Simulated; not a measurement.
# Ti_Zr (0) in a 96-atom cell of ZrO2 (P2_1/c)

One charge state (0) of a substitutional impurity in ZrO2 (P2_1/c), run in a cell of 96 host atoms with 1 Zr taken out and 1 Ti put in.

Method: plane-wave PAW DFT, r2SCAN; relaxation and single points of a defect supercell.

## Step 1: The starting structure

The cell holds 96 atoms: 31 Zr, 64 O and 1 Ti. Its edges and angles: a = 10.304 Å, b = 10.454 Å, c = 10.658 Å, α = 90.0°, β = 99.4°, γ = 90.0°. It derives from ZrO2 (space group P2_1/c). Nearest the centre at fractional (0.638, 0.521, 0.605): Ti88 at 0.00 Å, O90 at 2.05 Å, O24 at 2.07 Å, O68 at 2.15 Å, O77 at 2.16 Å, O91 at 2.17 Å, O93 at 2.26 Å, O58 at 2.27 Å.

Screening for the image-charge correction: ε∞ = principal values (4.99, 5.46, 5.48), ε0 = principal values (17.55, 22.75, 24.92), computed on the host (DFPT, PBEsol, on the r2SCAN cell), and a cell off the functional's own equilibrium shifts the ionic part.

The cell's shortest repeat is 10.3 Å.

## Step 2: Geometry, r2SCAN

Each atom starts 0.05 Å or so off its site in a random direction. Forces are taken at one point at (¼, ¼, ¼).

q0.relax/input.yaml

```yaml
crystal:
  lattice:
    - [10.30448712, 0.0, 0.00352834]
    - [0.0, 10.45403705, 0.0]
    - [-1.74354127, 0.0, 10.51483505]
  atoms:
    - { symbol: Zr, position: [0.36192815, 0.47894413, 0.39512011] }
    - { symbol: Zr, position: [0.36192815, 0.27105587, 0.14512011] }
[... 7 atom lines left out ...]
    - { symbol: O, position: [0.22480158, 0.37131398, 0.48895345] }
    - { symbol: O, position: [0.4653976, 0.33315554, 0.32798761] }
[... 1 atom line left out ...]
    - { symbol: Zr, position: [0.36192815, 0.47894413, 0.89512011] }
    - { symbol: Zr, position: [0.36192815, 0.27105587, 0.64512011] }
[... 8 atom lines left out ...]
    - { symbol: O, position: [0.4653976, 0.33315554, 0.82798761] }
    - { symbol: O, position: [0.4653976, 0.41684446, 0.57798761] }
[... 4 atom lines left out ...]
    - { symbol: O, position: [0.0346024, 0.58315554, 0.42201239] }
[... 3 atom lines left out ...]
    - { symbol: O, position: [0.27519842, 0.62131398, 0.26104655] }
[... 1 atom line left out ...]
    - { symbol: O, position: [0.4653976, 0.83315554, 0.32798761] }
[... 2 atom lines left out ...]
    - { symbol: Zr, position: [0.36192815, 0.77105587, 0.64512011] }
[... 2 atom lines left out ...]
    - { symbol: O, position: [0.0346024, 0.58315554, 0.92201239] }
    - { symbol: O, position: [0.0346024, 0.66684446, 0.67201239] }
    - { symbol: O, position: [0.27519842, 0.62868602, 0.51104655] }
[... 1 atom line left out ...]
    - { symbol: O, position: [0.27519842, 0.62131398, 0.76104655] }
[... 1 atom line left out ...]
    - { symbol: O, position: [0.4653976, 0.83315554, 0.82798761] }
    - { symbol: O, position: [0.4653976, 0.91684446, 0.57798761] }
    - { symbol: Zr, position: [0.86192815, 0.47894413, 0.39512011] }
[... 1 atom line left out ...]
    - { symbol: Zr, position: [0.63807185, 0.22894413, 0.35487989] }
[... 4 atom lines left out ...]
    - { symbol: O, position: [0.72480158, 0.37868602, 0.23895345] }
[... 1 atom line left out ...]
    - { symbol: O, position: [0.72480158, 0.37131398, 0.48895345] }
[... 2 atom lines left out ...]
    - { symbol: Zr, position: [0.86192815, 0.47894413, 0.89512011] }
    - { symbol: Zr, position: [0.86192815, 0.27105587, 0.64512011] }
    - { symbol: Zr, position: [0.63807185, 0.22894413, 0.85487989] }
[... 2 atom lines left out ...]
    - { symbol: O, position: [0.5346024, 0.16684446, 0.67201239] }
    - { symbol: O, position: [0.77519842, 0.12868602, 0.51104655] }
    - { symbol: O, position: [0.72480158, 0.37868602, 0.73895345] }
    - { symbol: O, position: [0.77519842, 0.12131398, 0.76104655] }
    - { symbol: O, position: [0.72480158, 0.37131398, 0.98895345] }
    - { symbol: O, position: [0.9653976, 0.33315554, 0.82798761] }
    - { symbol: O, position: [0.9653976, 0.41684446, 0.57798761] }
[... 2 atom lines left out ...]
    - { symbol: Zr, position: [0.63807185, 0.72894413, 0.35487989] }
[... 1 atom line left out ...]
    - { symbol: O, position: [0.5346024, 0.58315554, 0.42201239] }
    - { symbol: O, position: [0.5346024, 0.66684446, 0.17201239] }
    - { symbol: O, position: [0.77519842, 0.62868602, 0.01104655] }
[... 1 atom line left out ...]
    - { symbol: O, position: [0.77519842, 0.62131398, 0.26104655] }
    - { symbol: O, position: [0.72480158, 0.87131398, 0.48895345] }
[... 3 atom lines left out ...]
    - { symbol: Zr, position: [0.86192815, 0.77105587, 0.64512011] }
    - { symbol: Zr, position: [0.63807185, 0.72894413, 0.85487989] }
    - { symbol: Ti, position: [0.63807185, 0.52105587, 0.60487989] }
    - { symbol: O, position: [0.5346024, 0.58315554, 0.92201239] }
    - { symbol: O, position: [0.5346024, 0.66684446, 0.67201239] }
    - { symbol: O, position: [0.77519842, 0.62868602, 0.51104655] }
    - { symbol: O, position: [0.72480158, 0.87868602, 0.73895345] }
    - { symbol: O, position: [0.77519842, 0.62131398, 0.76104655] }
[... 2 atom lines left out ...]
    - { symbol: O, position: [0.9653976, 0.91684446, 0.57798761] }
  host:
    repeats: [2, 2, 2]
    atoms:
      - { symbol: Zr, position: [0.7238563, 0.95788826, 0.79024022] }
      - { symbol: Zr, position: [0.7238563, 0.54211174, 0.29024022] }
      # ... 10 more atoms of the perfect host
basis:
  ecutwfc: 500
  xc_grid: 2
hamiltonian:
  xc: r2scan
  pseudopotentials: { kind: paw, paw: { folder: soft_1 } }
kpoints:
  mp_grid: { grid: [1, 1, 1], shift: [0.25, 0.25, 0.25] }
scf:
  occupations: { method: fixed }
  max_iter: 80
output:
  forces: true
  charged_corrections:
    epsilon: [[5.41, 0.0, 0.17], [0.0, 5.46, 0.0], [0.17, 0.0, 5.06]]
    static_epsilon: [[24.57, 0.0, 1.56], [0.0, 22.75, 0.0], [1.56, 0.0, 17.9]]
    defect_position: [0.638072, 0.521056, 0.60488]
relax:
  f_tol: 0.02
  max_steps: 80
  random_displacement: { amplitude: 0.05, seed: 3392 }
checkpoint:
  write: "../q0.relax.run"
  compress: false
  write_wavefunctions: true
  write_every: 100000
```

Run with:

```sh
> dft run input.yaml --threads 8 --pin off --max-ram 15073MiB --backend cpu --events-out ev --progress --plain --runs-dir out
```

Numbers of over 12 decimals in the logs are rounded to 6 here.

The log of the run:

```text
[... repeated set-up lines and file paths are left out, and long positions are rounded to six places ...]
Engine: dft, aarch64-unknown-linux-gnu
Pseudopotentials: kind: paw
Pseudopotential: Zr, paw, valence charge 12, recommended cutoff 500 eV (meta_gga), soft_1/Zr.paw
Pseudopotential: O, paw, valence charge 6, recommended cutoff 500 eV (meta_gga), soft_1/O.paw
Pseudopotential: Ti, paw, valence charge 12, recommended cutoff 500 eV (meta_gga), soft_1/Ti.paw
Functional definition: r2SCAN
  parameter k0 = 0.174
  parameter k1 = 0.065
  parameter a1 = 4.9479
  exchange = r2scan_x(k0 = k0, k1 = k1, a1 = a1)
  correlation = r2scan_c
Crystal: 96 atoms, lattice volume = 1132.759 Å³
Basis set: ecut = 500 eV, 28759 PW (Γ), exchange–correlation on 160×160×160 points (8 copies of the dense FFT grid, shifted against one another)
Bands: 480, of which v1, the nominal top of the filled ones, is band 384 counted from 1 (383 counted from 0)
Symmetry: 1 space group operations
k-points: 1
Non-local potential: Zr, projectors of the file, l = 0: 3, l = 1: 2, l = 2: 2, l = 3: 1
Non-local potential: O, projectors of the file, l = 0: 2, l = 1: 2, l = 2: 1
Non-local potential: Ti, projectors of the file, l = 0: 3, l = 1: 2, l = 2: 3, l = 3: 1
PAW form: soft (Blöchl's): semilocal exchange-correlation on the pseudo side does not see the compensation charge
PAW frozen core: Zr, regenerated for the run's functional (the file was generated under x = pbe(κ = 0.804, μ = 0.219515), c = pbe(β = 0.066725))
PAW frozen core: O, regenerated for the run's functional (the file was generated under x = pbe(κ = 0.804, μ = 0.219515), c = pbe(β = 0.066725))
PAW frozen core: Ti, regenerated for the run's functional (the file was generated under x = pbe(κ = 0.804, μ = 0.219515), c = pbe(β = 0.066725))
PAW one-centre angular grid: Zr, 590 points (default); XC on 160 Gauss nodes
PAW one-centre angular grid: O, 302 points (default); XC on 160 Gauss nodes
PAW one-centre angular grid: Ti, 590 points (default); XC on 160 Gauss nodes
Initial density: superposition of atomic densities (chi_scale 0.1, normalization cell, long waves kept (reshape's long-wave potential 0.12 eV rms))
Initial wavefunctions: pseudopotential atomic-orbital guess
Functional: x = r2scan, c = r2scan; τ floored in thin density (d = 2e-4 eV/Å³)
SCF iter   1: F=—  HF=-169126.231126 eV  |F-HF|=—  |Δ(HF+E_count)|=         —  Δρ=6.38e-2  dr2=4.98e1  dr2_τ=8.74e0  ethr=3.10e-3  ⟨swp⟩=5.0  Hψ=1311  notcnv=0  defer=93
preconditioner: auto → Resta (q_TF=auto, 2.557 Å⁻¹)  ε∞=3.7  [insulator: Δε(μ)=3.958 eV  Ē_g=17.645 eV  n_scr=316 (ndim 8)  ℏωp=29.1 eV  f_vac=0.000  ε∞_Penn≈3.7]
SCF iter   2: F=—  HF=-169126.903072 eV  |F-HF|=—  |Δ(HF+E_count)|=   6.72e-1  Δρ=3.69e-2  dr2=1.09e1  dr2_τ=1.56e0  ethr=3.10e-3  ⟨swp⟩=4.0  Hψ=906  notcnv=0  defer=94
SCF iter   3: F=—  HF=-169129.450914 eV  |F-HF|=—  |Δ(HF+E_count)|=    2.55e0  Δρ=1.94e-2  dr2=4.76e0  dr2_τ=2.72e-1  ethr=1.42e-3  ⟨swp⟩=3.0  Hψ=1295  notcnv=0  defer=93
SCF iter   4: F=—  HF=-169129.652806 eV  |F-HF|=—  |Δ(HF+E_count)|=   2.02e-1  Δρ=1.22e-2  dr2=2.19e0  dr2_τ=1.81e-1  ethr=6.20e-4  ⟨swp⟩=4.0  Hψ=1295  notcnv=0  defer=93
SCF iter   5: F=—  HF=-169129.379655 eV  |F-HF|=—  |Δ(HF+E_count)|=   2.73e-1  Δρ=2.78e-3  dr2=7.43e-2  dr2_τ=5.45e-3  ethr=2.85e-4  ⟨swp⟩=3.0  Hψ=780  notcnv=0  defer=94
SCF iter   6: F=—  HF=-169129.402138 eV  |F-HF|=—  |Δ(HF+E_count)|=   2.25e-2  Δρ=1.33e-3  dr2=2.25e-2  dr2_τ=2.02e-3  ethr=9.68e-6  ⟨swp⟩=4.0  Hψ=902  notcnv=0  defer=94
SCF iter   7: F=—  HF=-169129.399742 eV  |F-HF|=—  |Δ(HF+E_count)|=   2.40e-3  Δρ=4.31e-4  dr2=3.01e-3  dr2_τ=1.59e-4  ethr=2.93e-6  ⟨swp⟩=3.0  Hψ=644  notcnv=0  defer=94
SCF iter   8: F=—  HF=-169129.397953 eV  |F-HF|=—  |Δ(HF+E_count)|=   1.79e-3  Δρ=2.33e-4  dr2=6.05e-4  dr2_τ=5.85e-5  ethr=3.92e-7  ⟨swp⟩=2.0  Hψ=866  notcnv=0  defer=94
SCF iter   9: F=—  HF=-169129.397871 eV  |F-HF|=—  |Δ(HF+E_count)|=   8.27e-5  Δρ=8.17e-5  dr2=9.43e-5  dr2_τ=5.58e-6  ethr=7.88e-8  ⟨swp⟩=2.0  Hψ=609  notcnv=0  defer=94
SCF iter  10: F=-169129.397868 eV  HF=-169129.397871 eV  |F-HF|=2.33e-6  |Δ(HF+E_count)|=   1.56e-8  Δρ=1.95e-5  dr2=3.90e-6  dr2_τ=4.30e-7  ethr=1.30e-9  ⟨swp⟩=2.0  Hψ=1639  notcnv=0
SCF 1 converged in 10 iterations: F = -169129.397868 eV  dr2 = 3.90e-6
  greatest PAW one-centre occupation: 1.005 electrons in one spin orbital (limit 2), on the Zr atom at site 12 (counted from 0), in its partial waves of l = 0
relax step   1: F+E_penalty+E_count = -169129.39786824 eV  Δ(F+E_penalty+E_count) = +0.000e0 eV  max|allowed force component| = 1.988e0 eV/Å  Δτ_max = 0.0000 Å  (10 SCF iters, dr2 threshold 1.00e-5 eV, accepted)
[... the SCF cycles and remarks between the steps are left out from here to the last step ...]
relax step   2: F+E_penalty+E_count = -169130.72129003 eV  Δ(F+E_penalty+E_count) = -1.323e0 eV  max|allowed force component| = 1.510e0 eV/Å  Δτ_max = 0.1454 Å  (7 SCF iters, dr2 threshold 1.00e-4 eV, accepted)
relax step   3: F+E_penalty+E_count = -169131.80411709 eV  Δ(F+E_penalty+E_count) = -1.083e0 eV  max|allowed force component| = 3.990e-1 eV/Å  Δτ_max = 0.1776 Å  (7 SCF iters, dr2 threshold 1.00e-4 eV, accepted)
relax step   4: F+E_penalty+E_count = -169131.81816334 eV  Δ(F+E_penalty+E_count) = -1.405e-2 eV  max|allowed force component| = 4.169e-1 eV/Å  Δτ_max = 0.0896 Å  (7 SCF iters, dr2 threshold 1.11e-5 eV, accepted)
relax step   5: F+E_penalty+E_count = -169131.86396980 eV  Δ(F+E_penalty+E_count) = -4.581e-2 eV  max|allowed force component| = 6.468e-2 eV/Å  Δτ_max = 0.0347 Å  (6 SCF iters, dr2 threshold 1.21e-5 eV, accepted)
relax step   6: F+E_penalty+E_count = -169131.86596919 eV  Δ(F+E_penalty+E_count) = -1.999e-3 eV  max|allowed force component| = 2.798e-2 eV/Å  Δτ_max = 0.0067 Å  (7 SCF iters, accepted)
SCF iter   1: F=—  HF=-169131.867398 eV  |F-HF|=—  |Δ(HF+E_count)|=         —  Δρ=1.49e-4  dr2=1.73e-4  dr2_τ=3.65e-3  ethr=2.47e-7  ⟨swp⟩=4.0  Hψ=1105  notcnv=0  defer=94
SCF iter   2: F=—  HF=-169131.867922 eV  |F-HF|=—  |Δ(HF+E_count)|=   5.24e-4  Δρ=8.14e-5  dr2=4.94e-5  dr2_τ=4.82e-6  ethr=2.25e-8  ⟨swp⟩=2.0  Hψ=896  notcnv=0  defer=93
SCF iter   3: F=—  HF=-169131.866109 eV  |F-HF|=—  |Δ(HF+E_count)|=   1.81e-3  Δρ=4.57e-5  dr2=2.45e-5  dr2_τ=2.30e-6  ethr=6.43e-9  ⟨swp⟩=2.0  Hψ=772  notcnv=0  defer=92
SCF iter   4: F=—  HF=-169131.866108 eV  |F-HF|=—  |Δ(HF+E_count)|=   1.55e-6  Δρ=1.44e-5  dr2=1.65e-6  dr2_τ=3.07e-7  ethr=3.19e-9  ⟨swp⟩=2.0  Hψ=771  notcnv=0  defer=92
SCF iter   5: F=—  HF=-169131.866108 eV  |F-HF|=—  |Δ(HF+E_count)|=   5.61e-7  Δρ=6.27e-6  dr2=2.13e-7  dr2_τ=2.49e-8  ethr=2.14e-10  ⟨swp⟩=2.0  Hψ=772  notcnv=0  defer=92
SCF iter   6: F=—  HF=-169131.866108 eV  |F-HF|=—  |Δ(HF+E_count)|=   1.88e-7  Δρ=3.42e-6  dr2=1.06e-7  dr2_τ=1.32e-8  ethr=1.30e-11  ⟨swp⟩=4.0  Hψ=1474  notcnv=0
SCF iter   7: F=-169131.866108 eV  HF=-169131.866108 eV  |F-HF|=1.14e-9  |Δ(HF+E_count)|=   1.31e-8  Δρ=5.65e-7  dr2=1.69e-9  dr2_τ=2.71e-10  ethr=1.30e-11  ⟨swp⟩=4.0  Hψ=1337  notcnv=0
SCF 7 converged in 7 iterations: F = -169131.866108 eV  dr2 = 1.69e-9
relax step   7: F+E_penalty+E_count = -169131.86610830 eV  Δ(F+E_penalty+E_count) = -1.391e-4 eV  max|allowed force component| = 1.875e-2 eV/Å  Δτ_max = 0.0023 Å  (7 SCF iters, accepted)
NSCF: frozen V_eff on 1 k-points
the band table was solved once a step of the walk had ended and its energy, with any forces and stress, was formed, with the checks that follow a solve (1968 applications of the Hamiltonian). They found nothing against the state; [...]
iter 1 solved again at ethr=1.00e-12 eV; its pass at ethr=3.10e-3 eV (dr2=1.73e-9 eV) is discarded
SCF iter   1: F=—  HF=-169131.866108 eV  |F-HF|=—  |Δ(HF+E_count)|=         —  Δρ=5.65e-7  dr2=1.70e-9  dr2_τ=2.71e-10  ethr=1.00e-12  ⟨swp⟩=2.0  Hψ=1713  notcnv=0
SCF iter   2: F=-169131.866108 eV  HF=-169131.866108 eV  |F-HF|=5.24e-10  |Δ(HF+E_count)|=  9.02e-10  Δρ=3.22e-7  dr2=6.18e-10  dr2_τ=8.14e-11  ethr=1.00e-12  ⟨swp⟩=2.0  Hψ=868  notcnv=0
SCF 8 converged in 2 iterations: F = -169131.866108 eV  dr2 = 6.18e-10
NSCF: frozen V_eff on 1 k-points
the band table was solved once a step of the walk had ended and its energy, with any forces and stress, was formed, with the checks that follow a solve (1338 applications of the Hamiltonian). They found nothing against the state; [...]
SCF converged after 2 iterations
Free energy (F): -169131.866108 eV
Harris-Foulkes:  -169131.866108 eV  (|F-HF|=5.24e-10)
Internal energy: -169131.866108 eV  (E = F + TS)
E sigma→0 (E₀):  -169131.866108 eV
Fermi energy:    9.845308 eV
--- Per-component energies (eV) ---
  E_band       = -3792.819764
  E_kinetic    = 20988.705984
  E_local      = -40367.432281  (includes V_loc(G=0)·N_el)
  E_nonlocal   = 5579.032815
  E_hartree    = 14130.866954
  E_xc         = -9346.697002
  E_vxc        = -13068.786832  (∫ρ·V_xc dr)
  E_paw        = -103984.167693  (= ΣΔE_a)
  E_vpaw       = -5985.896645  (= ΣTr[D̂ρ^β])
  E_aug_tail   = 0.017018  (compensation charges beyond the density's cutoff)
  E_vtau       = 799.806761  (kinetic-family band-sum trace: ∫τ·v_τ [+ j·A + Jᵃ·Aᵃ] dr)
  E_ewald      = -56124.787218
  E_core_change = -7.404685  (= ΣΔE_core)
  E_smearing   = -0.000000  (= −TS)
  E_closure    = 0.000000  (closes the sum)
  Σ components = -169131.866108   (vs F -169131.866108, Δ=0.00e0)
--- Forces (eV/Å), atoms counted from 1 ---
  atom   1  Zr    -0.01876139    -0.00369331    -0.01776574
  atom   2  Zr     0.00085924     0.00067953    -0.00006806
  [... 21 atoms left out ...]
  atom  24  O      0.00524955    -0.00258667     0.00581224
  [... 33 atoms left out ...]
  atom  58  O      0.00223429    -0.00145983     0.00115989
  [... 9 atoms left out ...]
  atom  68  O      0.00347881    -0.00165781     0.00368077
  [... 8 atoms left out ...]
  atom  77  O      0.00141617     0.00339018    -0.00119173
  [... 9 atoms left out ...]
  atom  87  Zr    -0.00124155     0.00207379     0.00341809
  atom  88  Ti     0.00498833     0.00546532    -0.00148972
  [... 1 atom left out ...]
  atom  90  O      0.00429158    -0.00542165     0.00094578
  atom  91  O      0.00431611     0.00170956     0.00095119
  [... 1 atom left out ...]
  atom  93  O      0.00146091     0.00185590     0.00445277
  [... 3 atoms left out ...]
  max |Σ_I F_I| component: 9.13e-4 eV/Å
--- Band table (eV) ---
  k-point 0: bands = ["-48.9779", "-39.1723", "-39.1512", "-39.1284", [... 472 left out ...] "17.2877", "17.3135", "17.3403", "17.3700"]
--- Relaxed structure (7 steps of the walk, 7 accepted, 0 SCFs on fresh bases) ---
  F+E_penalty+E_count = -169131.86610830 eV   max|allowed force component| = 1.875e-2 eV/Å
  atoms:
    - { symbol: Zr, position: [0.364353, 0.478734, 0.395476] }
    - { symbol: Zr, position: [0.361620, 0.270400, 0.144210] }
    [... 21 atoms left out ...]
    - { symbol: O, position: [0.474628, 0.418863, 0.579640] }
    [... 33 atoms left out ...]
    - { symbol: O, position: [0.724448, 0.370024, 0.487249] }
    [... 9 atoms left out ...]
    - { symbol: O, position: [0.719921, 0.387472, 0.732240] }
    [... 8 atoms left out ...]
    - { symbol: O, position: [0.537435, 0.581361, 0.429422] }
    [... 9 atoms left out ...]
    - { symbol: Zr, position: [0.640177, 0.727651, 0.855653] }
    - { symbol: Ti, position: [0.628385, 0.525208, 0.603371] }
    [... 1 atom left out ...]
    - { symbol: O, position: [0.537850, 0.657191, 0.669642] }
    - { symbol: O, position: [0.769512, 0.623629, 0.516633] }
    [... 1 atom left out ...]
    - { symbol: O, position: [0.775635, 0.624630, 0.762944] }
    [... 3 atoms left out ...]
```

Elapsed: 3.9 min, on 8 threads of Arm Neoverse V1, shared host; peak memory 4.4 GiB.

Step by step:

| step | energy less that of the first step (eV) | largest force component (eV/Å) |
| --- | --- | --- |
| 1 | 0.0000 | 1.9883 |
| 2 | -1.3234 | 1.5100 |
| 3 | -2.4062 | 0.3990 |
| 4 | -2.4203 | 0.4169 |
| 5 | -2.4661 | 0.0647 |
| 6 | -2.4681 | 0.0280 |
| 7 | -2.4682 | 0.0188 |

The atoms that moved most (Å, from the sites as typed, ahead of the random displacement, the mean shift of all atoms taken out):

| atom | dx | dy | dz | length |
| --- | --- | --- | --- | --- |
| O68 | -0.039 | 0.093 | -0.069 | 0.122 |
| O90 | 0.038 | -0.100 | -0.023 | 0.109 |
| Ti88 | -0.097 | 0.045 | -0.014 | 0.108 |
| O91 | -0.068 | -0.052 | 0.061 | 0.105 |
| O24 | 0.092 | 0.022 | 0.019 | 0.097 |
| O77 | 0.016 | -0.018 | 0.080 | 0.083 |
| O78 | -0.022 | -0.043 | 0.048 | 0.069 |
| Zr62 | -0.042 | 0.041 | -0.017 | 0.061 |

The largest force component ends at 0.0188 eV/Å, within the tolerance of 0.02 eV/Å. The energy fell by 2.47 eV, counted from the randomly displaced start.

Neighbours of Ti88 at the end:

| atom | distance (Å) |
| --- | --- |
| O90 | 1.868 |
| O24 | 1.918 |
| O77 | 2.023 |
| O68 | 2.104 |
| O91 | 2.114 |
| O93 | 2.331 |
| O58 | 2.354 |
| Zr1 | 3.253 |

[end of part 1 of 2]

[Logs are printed without paths, hosts, clocks, repeated set-up lines and the standing remarks that a program may print on its own settings, such as how far it seeks lower states.]

[Hosts, paths, dates, database ids (printed as entryN), source tags and the programs' standing remarks are cut or masked in the printed files.]

[A defect's name tells the site on which it was built; relaxed atoms can leave that site.]

[For some hosts the program warned that the k-mesh of the response run may be too coarse for force constants and the static dielectric constant; such warnings are not shown here.]
